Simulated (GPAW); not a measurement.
# Monolayer ZrHBr: surface electronic structure, part 2 of 4

Aim: the bands that angle-resolved photoemission would see on monolayer ZrHBr, and the vacuum level.

GPAW 26.7.0; DFT, LDA, PAW datasets of GPAW, plane waves, scalar-relativistic.

So far: The structure; The crystal that the slab is cut from.

### 3. Relaxation

System of this step: ZrHBr. The cell holds 6 atoms: 2 Br, 2 Zr and 2 H. Its edges and angles: a = 3.451 Å, b = 3.451 Å, c = 21.775 Å, α = 90.0°, β = 90.0°, γ = 120.0°. It derives from ZrHBr. How the cell was made: sheets cut from a layered crystal; 1 sheet. Regions: L1, 1 atom (1 Br); L2, 1 atom (1 Zr); L3, 1 atom (1 H); in, 2 atoms (1 H and 1 Zr); rest, 1 atom (1 Br). Vacuum lies along c.

Levels and vacuum steps follow bond lengths, so the atoms are relaxed first.

Contents of run.py:

```python
import json
import numpy as np
from ase import Atoms
from ase.parallel import paropen
from gpaw import GPAW, PW, FermiDirac, Mixer, MixerDif, setup_paths
from ase.constraints import FixAtoms
from ase.optimize import BFGS

atoms = Atoms(['Br', 'Zr', 'H', 'H', 'Zr', 'Br'],
              cell=[[3.450975, 0.0, 0.0], [-1.725488, 2.988632, 0.0], [0.0, 0.0, 21.775043]],
              scaled_positions=[[0.666667, 0.333333, 0.655569], [0.333333, 0.666667, 0.567638], [0.666667, 0.333333, 0.527418], [0.333333, 0.666667, 0.472582], [0.666667, 0.333333, 0.432362], [0.333333, 0.666667, 0.344431]],
              pbc=(True, True, True))
params = dict(mode=PW(500),
              xc='LDA',
              kpts={'size': (12, 12, 1), 'gamma': True},
              occupations=FermiDirac(0.05),
              nbands=-8,
              maxiter=200,
              txt='gs.txt',
              mixer=Mixer(0.05, 8, 80))
atoms.calc = calc = GPAW(**params)
opt = BFGS(atoms, trajectory='relax.traj', logfile='relax.log')
done = opt.run(fmax=0.03, steps=45)
atoms.get_potential_energy()
ef = calc.get_fermi_level()
nk, ns = len(calc.get_ibz_k_points()), calc.get_number_of_spins()
out = dict(free=atoms.get_potential_energy(force_consistent=True), ef=ef, nel=calc.get_number_of_electrons(), cell=atoms.cell[:], frac=atoms.get_scaled_positions(wrap=False),
           eig=[[calc.get_eigenvalues(k, s) for k in range(nk)] for s in range(ns)], forces=atoms.get_forces(apply_constraint=False), done=bool(done))
out['v'] = calc.get_electrostatic_potential().mean(axis=(0, 1))
with paropen('out.json', 'w') as f:
    json.dump(out, f, default=lambda a: a.tolist())
```

Launch:

```console
$ OMP_NUM_THREADS=1 mpirun -n 4 gpaw python run.py > run.log
```

Numbers of over 12 decimals in the logs are rounded to 6 here.

The log of the run:

```text
__  _  _
 | _ |_)|_||  |
 |__||  | ||/\| - 26.7.0

units:  Angstrom and eV
cores:  4
OpenMP: True

Versions:

Paths:

Git-hashes:

OMP_NUM_THREADS: 1

Environment variables:
  GPAW_CPUPY:          False
  GPAW_DEBUG:          False
  GPAW_MPI_BACKEND:    cgpaw
  GPAW_MPI_OPTIONS:    None
  GPAW_NO_C_EXTENSION: False
  GPAW_NO_GPU_MPI:     False
  GPAW_TRACE:          False
  GPAW_USE_GPUS:       False

Input parameters:
  mode=PW(ecut=500.0),
  kpts=MonkhorstPack(size=(12, 12, 1), gamma=True),
  maxiter=200,
  mixer=Pulay(name='pulay', nmaxold=8, beta=0.05, weight=80, sigma=0.015, g_ss=None),
  nbands=-8,
  occupations=Occupations(name='fermi-dirac', width=0.05, fixmagmom=False),
  xc=XC(name='LDA')

Diagonalizing LCAO Hamiltonian
Converting LCAO to pw mode

           Br

        Zr

        H  H

           Zr

        Br

Atoms  # Å, Bohr magnetons
|   | symbol |         x |        y |         z |    initial magnetic moments |
|---|--------|-----------|----------|-----------|-----------------------------|
| 0 |     Br |  1.725489 | 0.996210 | 14.275043 | ( 0.0000,  0.0000,  0.0000) |
| 1 |     Zr | -0.000002 | 1.992422 | 12.360342 | ( 0.0000,  0.0000,  0.0000) |
| 2 |      H |  1.725489 | 0.996210 | 11.484550 | ( 0.0000,  0.0000,  0.0000) |
| 3 |      H | -0.000002 | 1.992422 | 10.290493 | ( 0.0000,  0.0000,  0.0000) |
| 4 |     Zr |  1.725489 | 0.996210 |  9.414701 | ( 0.0000,  0.0000,  0.0000) |
| 5 |     Br | -0.000002 | 1.992422 |  7.500000 | ( 0.0000,  0.0000,  0.0000) |

Unit cell  # Å
| periodic |         x |        y |         z |   lengths |     angles |
|----------|-----------|----------|-----------|-----------|------------|
|      yes |  3.450975 | 0.000000 |  0.000000 |  3.450975 |  90.000000 |
|      yes | -1.725488 | 2.988632 |  0.000000 |  3.450975 |  90.000000 |
|      yes |  0.000000 | 0.000000 | 21.775043 | 21.775043 | 120.000007 |

Number of symmetries: 2
Symmetry operations  # r_c * U_cc + t_c -> r_c
|   | kind |            matrix            |
|---|------|------------------------------|
| 0 |  E   |  1, 0, 0,  0, 1, 0,  0, 0, 1 |
| 1 |  i   | -1, 0, 0,  0,-1, 0,  0, 0,-1 |

BZ-sampling:
  Number of BZ points: 144
  Number of IBZ points: 74

  Monkhorst-Pack size: [12, 12, 1]
  Monkhorst-Pack shift: [0.041667, 0.041667, 0.0]

K-points  # in reciprocal-cell coordinates
|     |                                coordinates |     weight |
|-----|--------------------------------------------|------------|
|   0 | ( -0.00000000,  -0.00000000,   0.00000000) | 0.00694444 |
|   1 | ( -0.00000000,   0.08333333,   0.00000000) | 0.01388889 |
|   2 | ( -0.00000000,   0.16666667,   0.00000000) | 0.01388889 |
|   3 | ( -0.00000000,   0.25000000,   0.00000000) | 0.01388889 |
|   4 | ( -0.00000000,   0.33333333,   0.00000000) | 0.01388889 |
|   5 | ( -0.00000000,   0.41666667,   0.00000000) | 0.01388889 |
|   6 | ( -0.00000000,   0.50000000,   0.00000000) | 0.00694444 |
|   7 | (  0.08333333,  -0.41666667,   0.00000000) | 0.01388889 |
|   8 | (  0.08333333,  -0.33333333,   0.00000000) | 0.01388889 |
|   9 | (  0.08333333,  -0.25000000,   0.00000000) | 0.01388889 |
| ... |                                            |            |
|  73 | (  0.50000000,   0.50000000,   0.00000000) | 0.00694444 |

Plane wave coefficients: 5721
Cutoff: 500.0 eV

Spin-components: 1 (collinear spins)
Bands:           28
Projectors:      28
Spin-degeneracy: 2
Datatype:        complex128

  Storage: CPU
  Wave functions: 188_800_640 bytes (47_200_160 per core)
  Projectors: 195_543_520 bytes (48_885_880 per core)

Parallelization:
  kpt:    4
  domain: 1
  band:   1

Density:
  Valence electrons: 40.0
  Components: 1
  Grid points: [ 18  18 120]
  Charge: 0.0  # |e|

Potential:
  Grid points: [ 18  18 120]

species:
  Br:
    name:    Bromine
    Z:       35.0
    valence: 7
    core:    28
    charge:  0.0  # [|e|]
    file:    Br.LDA.gz
    compensation charges:
      type: gauss
      rc: 0.35  # [Å]
      lmax: 2
    cutoffs:
      filter: 1.98  # [Å]
      core: 2.38  # [Å]
    projectors
    | kind |    occ | energy [eV] | rcut [Å] |
    |------|--------|-------------|----------|
    |   4s |  2.000 |     -20.306 |    1.111 |
    |   4p |  5.000 |      -8.003 |    1.111 |
    |    s |        |       6.906 |    1.111 |
    |    p |        |      19.208 |    1.111 |
    |    d |        |       0.000 |    1.111 |

    Using partial waves for Br as LCAO basis

  Zr:
    name:    Zirconium
    Z:       40.0
    valence: 12
    core:    28
    charge:  0.0  # [|e|]
    file:    Zr.LDA.gz
    compensation charges:
      type: gauss
      rc: 0.40  # [Å]
      lmax: 2
    cutoffs:
      filter: 2.39  # [Å]
      core: 1.59  # [Å]
    projectors
    | kind |    occ | energy [eV] | rcut [Å] |
    |------|--------|-------------|----------|
    |   4s |  2.000 |     -54.491 |    1.323 |
    |   5s |  2.000 |      -4.587 |    1.323 |
    |   4p |  6.000 |     -32.510 |    1.334 |
    |   5p |  0.000 |      -1.548 |    1.334 |
    |   4d |  2.000 |      -3.736 |    1.244 |
    |    d |        |      23.475 |    1.244 |

    Using partial waves for Zr as LCAO basis

  H:
    name:    Hydrogen
    Z:       1.0
    valence: 1
    core:    0
    charge:  0.0  # [|e|]
    file:    H.LDA.gz
    compensation charges:
      type: gauss
      rc: 0.15  # [Å]
      lmax: 2
    cutoffs:
      filter: 0.85  # [Å]
      core: 0.53  # [Å]
    projectors
    | kind |    occ | energy [eV] | rcut [Å] |
    |------|--------|-------------|----------|
    |   1s |  1.000 |      -6.353 |    0.476 |
    |    s |        |      20.858 |    0.476 |
    |    p |        |       0.000 |    0.476 |

    Using partial waves for H as LCAO basis

Reference energy: -337222.472084  # eV

eigensolver:
  PPCG
  Converge bands: occupied
  niter=2

density mixing:
  Pulay-Mixer
  Linear mixing parameters: 0.05
  Old densities: 8
  Fourier metric: weight=80, sigma=0.015

occupation numbers:
  Fermi-Dirac:
    width: 0.0500  # eV

poisson solver:
  ecut: 4000.0  # eV

xc functional:
  name: None

Initialization done in: 4.706 s

convergence criteria:
- Maximum [total energy] change in last 3 cyles: 0.0005 eV / valence electron
- Maximum integral of absolute [dens]ity change: 0.0001 electrons / valence electron
- Maximum integral of absolute [eigenst]ate change: 4e-08 eV^2 / valence electron
maximum number of iterations: 200

SCF iterations
|iter     |     time |      energy | eigst |  dens |
|---------|----------|-------------|-------|-------|
|iter:   1|       0s |  -34.895376 | +0.12 |       |
[...]
|iter:   4|     207s |  -33.196580 | -3.16 | -2.45 |
[...]
|iter:  11|     231s |  -33.187378c| -7.78c| -4.41c|

Converged in 11 steps
SCF loop duration: 36.805 s (3.346 s/step)
Energy contributions relative to reference atoms: (reference = -337222.472084)

Energy contributions:
  Kinetic:          22.434186
  Coulomb:         -24.491142
  Zero:              0.603076
  External:          0.000000
  Xc:              -31.724552
  Entropy:          -0.017894
  Spinorbit:         0.000000
  ----------------------------
  Free energy:     -33.196325
  Extrapolated:    -33.187378

dipole moment: (-0.000020, -0.000035, -0.000258)  # |e|*Ang

Fermi level: 1.296
Eigenvalues  # (at kpt = [-0.000, -0.000, 0.000])
| band index |      eig [eV] | occ [0-2] |
|------------|---------------|-----------|
[...]
|        ... |               |           |
[...]
No gap
No difference between direct/indirect transitions

Forces  # eV/Ang
|        x |        y |        z |
|----------|----------|----------|
[...]
Force computation time: 0.334  # s

           Br

        Zr

        H  H

           Zr

        Br

Atoms  # Å, Bohr magnetons
|   | symbol |         x |        y |         z |    initial magnetic moments |
|---|--------|-----------|----------|-----------|-----------------------------|
| 0 |     Br |  1.725487 | 0.996211 | 14.136993 | ( 0.0000,  0.0000,  0.0000) |
| 1 |     Zr |  0.000001 | 1.992421 | 12.298917 | ( 0.0000,  0.0000,  0.0000) |
| 2 |      H |  1.725488 | 0.996211 | 11.475367 | ( 0.0000,  0.0000,  0.0000) |
| 3 |      H | -0.000001 | 1.992421 | 10.299676 | ( 0.0000,  0.0000,  0.0000) |
| 4 |     Zr |  1.725486 | 0.996211 |  9.476126 | ( 0.0000,  0.0000,  0.0000) |
| 5 |     Br |  0.000000 | 1.992421 |  7.638050 | ( 0.0000,  0.0000,  0.0000) |

Unit cell  # Å
| periodic |         x |        y |         z |   lengths |     angles |
|----------|-----------|----------|-----------|-----------|------------|
|      yes |  3.450975 | 0.000000 |  0.000000 |  3.450975 |  90.000000 |
|      yes | -1.725488 | 2.988632 |  0.000000 |  3.450975 |  90.000000 |
|      yes |  0.000000 | 0.000000 | 21.775043 | 21.775043 | 120.000007 |

Initialization done in: 0.542 s

convergence criteria:
- Maximum [total energy] change in last 3 cyles: 0.0005 eV / valence electron
- Maximum integral of absolute [dens]ity change: 0.0001 electrons / valence electron
- Maximum integral of absolute [eigenst]ate change: 4e-08 eV^2 / valence electron
maximum number of iterations: 200

SCF iterations
|iter     |     time |      energy | eigst |  dens |
|---------|----------|-------------|-------|-------|
|iter:   1|     235s |  -33.196947c| -2.63 |       |
[...]
|iter:   5|     248s |  -33.189280c| -4.26 | -3.15 |
|iter:   6|     251s |  -33.189133c| -5.06 | -3.26 |
|iter:   7|     255s |  -33.189107c| -5.44 | -3.56 |
|iter:   8|     258s |  -33.189096c| -5.72 | -3.68 |
|iter:   9|     261s |  -33.189096c| -7.13 | -4.09c|
|iter:  10|     265s |  -33.189096c| -6.73 | -4.21c|
|iter:  11|     266s |  -33.189096c| -8.00c| -4.85c|

Converged in 11 steps
SCF loop duration: 34.687 s (3.153 s/step)
Energy contributions relative to reference atoms: (reference = -337222.472084)

Energy contributions:
  Kinetic:          23.467228
  Coulomb:         -25.295613
  Zero:              0.602013
  External:          0.000000
  Xc:              -31.953816
  Entropy:          -0.017817
  Spinorbit:         0.000000
  ----------------------------
  Free energy:     -33.198005
  Extrapolated:    -33.189096

dipole moment: (-0.000017, -0.000030, -0.000219)  # |e|*Ang

Fermi level: 1.304
Eigenvalues  # (at kpt = [-0.000, -0.000, 0.000])
| band index |      eig [eV] | occ [0-2] |
|------------|---------------|-----------|
[...]
|        ... |               |           |
[...]
No gap
No difference between direct/indirect transitions

Forces  # eV/Ang
|        x |        y |        z |
|----------|----------|----------|
[...]
|  0.00001 | -0.00000 | -0.03009 |  # Zr   4
| -0.00001 |  0.00000 |  0.03245 |  # Br   5

Force computation time: 0.377  # s

           Br

        Zr

        H  H

           Zr

        Br

Atoms  # Å, Bohr magnetons
|   | symbol |         x |        y |         z |    initial magnetic moments |
|---|--------|-----------|----------|-----------|-----------------------------|
| 0 |     Br |  1.725487 | 0.996211 | 14.133116 | ( 0.0000,  0.0000,  0.0000) |
| 1 |     Zr |  0.000001 | 1.992421 | 12.298869 | ( 0.0000,  0.0000,  0.0000) |
| 2 |      H |  1.725487 | 0.996211 | 11.475799 | ( 0.0000,  0.0000,  0.0000) |
| 3 |      H | -0.000000 | 1.992421 | 10.299244 | ( 0.0000,  0.0000,  0.0000) |
| 4 |     Zr |  1.725486 | 0.996211 |  9.476174 | ( 0.0000,  0.0000,  0.0000) |
| 5 |     Br |  0.000000 | 1.992421 |  7.641927 | ( 0.0000,  0.0000,  0.0000) |

Unit cell  # Å
| periodic |         x |        y |         z |   lengths |     angles |
|----------|-----------|----------|-----------|-----------|------------|
|      yes |  3.450975 | 0.000000 |  0.000000 |  3.450975 |  90.000000 |
|      yes | -1.725488 | 2.988632 |  0.000000 |  3.450975 |  90.000000 |
|      yes |  0.000000 | 0.000000 | 21.775043 | 21.775043 | 120.000007 |

Initialization done in: 0.525 s

convergence criteria:
- Maximum [total energy] change in last 3 cyles: 0.0005 eV / valence electron
- Maximum integral of absolute [dens]ity change: 0.0001 electrons / valence electron
- Maximum integral of absolute [eigenst]ate change: 4e-08 eV^2 / valence electron
maximum number of iterations: 200

SCF iterations
|iter     |     time |      energy | eigst |  dens |
|---------|----------|-------------|-------|-------|
|iter:   1|     270s |  -33.189518c| -4.16 |       |
|iter:   2|     274s |  -33.189466c| -6.08 | -3.24 |
|iter:   3|     277s |  -33.189268c| -4.85 | -3.30 |
|iter:   4|     280s |  -33.189258c| -5.70 | -3.71 |
|iter:   5|     284s |  -33.189245c| -6.27 | -4.05c|
|iter:   6|     287s |  -33.189237c| -6.10 | -3.98 |
|iter:   7|     291s |  -33.189236c| -7.43c| -4.23c|

Converged in 7 steps
SCF loop duration: 23.525 s (3.361 s/step)
Energy contributions relative to reference atoms: (reference = -337222.472084)

Energy contributions:
  Kinetic:          23.718211
  Coulomb:         -25.485385
  Zero:              0.601437
  External:          0.000000
  Xc:              -32.014589
  Entropy:          -0.017821
  Spinorbit:         0.000000
  ----------------------------
  Free energy:     -33.198147
  Extrapolated:    -33.189236

dipole moment: (-0.000288, -0.000499, -0.003634)  # |e|*Ang

Fermi level: 1.309
Eigenvalues  # (at kpt = [-0.000, -0.000, 0.000])
| band index |      eig [eV] | occ [0-2] |
|------------|---------------|-----------|
[...]
|        ... |               |           |
[...]
|         20 |         1.325 |     0.848 |
|         21 |         1.809 |     0.000 |
|         22 |         1.809 |     0.000 |
|         23 |         3.394 |     0.000 |
|         24 |         3.394 |     0.000 |
|         25 |         3.517 |     0.000 |
|         26 |         3.517 |     0.000 |
|         27 |         3.882 |     0.000 |

No gap
No difference between direct/indirect transitions

Forces  # eV/Ang
|        x |        y |        z |
|----------|----------|----------|
|  0.00001 | -0.00000 |  0.00309 |  # Br   0
| -0.00001 |  0.00000 | -0.00057 |  # Zr   1
|  0.00000 |  0.00000 |  0.02286 |  # H    2
| -0.00000 | -0.00000 | -0.02286 |  # H    3
|  0.00001 | -0.00000 |  0.00057 |  # Zr   4
| -0.00001 |  0.00000 | -0.00309 |  # Br   5

Force computation time: 0.378  # s

timing:  # [seconds]
  Total:  299.463  # ━━━━━━━━━━━━━━━━━━━━━━━━━━━━━━━━━━━━━━━━━━━━━━━━━━━━━━━━
  Init:     4.033  # ━
  SCF:    287.810  # ━━━━━━━━━━━━━━━━━━━━━━━━━━━━━━━━━━━━━━━━━━━━━━━━━━━━━━
  Forces:   2.988  # ╸
  Move:     3.808  # ╸

Max RSS: 300.855  # MiB
```

Run time: 5 min. Hardware: 4 MPI ranks of Intel Xeon Platinum 8488C (Sapphire Rapids), shared host; 20 min of CPU time.

The steps of the relaxation:

```
step  energy less that of the first step (eV)  largest force (eV/Å)
   1                                   0.0000                0.6593
   2                                  -0.0118                0.5925
   3                                  -0.0535                0.6339
   4                                  -0.0618                0.4828
   5                                  -0.0817                0.1554
   6                                  -0.0898                0.1122
   7                                  -0.0915                0.0325
   8                                  -0.0917                0.0229
```

The atoms that moved most (Å):

```
atom     dx     dy      dz  length
 Br1  0.000  0.000  -0.142   0.142
 Br6  0.000  0.000   0.142   0.142
 Zr5  0.000  0.000   0.061   0.061
 Zr2  0.000  0.000  -0.061   0.061
  H3  0.000  0.000  -0.009   0.009
  H4  0.000  0.000   0.009   0.009
```

Final coordinates:

```xyz
6
Lattice="3.4510 0.0000 0.0000 -1.7255 2.9886 0.0000 0.0000 0.0000 21.7750" Properties=species:S:1:pos:R:3
Br    1.7255    0.9962   14.1331
Zr    0.0000    1.9924   12.2989
H     1.7255    0.9962   11.4758
H     0.0000    1.9924   10.2992
Zr    1.7255    0.9962    9.4762
Br    0.0000    1.9924    7.6419
```

This step gave:

* free energy: -33.20 eV
* Fermi energy: 1.309 eV
* work function, upper face: 3.748 eV
* work function, lower face: 3.748 eV

The relaxation ends 15 meV an atom lower, with a reported largest force of 0.023 eV/Å.

(Part 2 of 4 ends here.)

[Logs are printed without paths, hosts, clocks, repeated set-up lines and the standing remarks that a program may print on its own settings, such as how far it seeks lower states.]

[Hosts, paths, dates, database ids (printed as entryN), source tags and the programs' standing remarks are cut or masked in the printed files.]

[Maps of the electrostatic potential energy from the unnamed code leave out the sawtooth potential of an applied field or a dipole correction, so their vacuum need not be flat; work functions include it.]
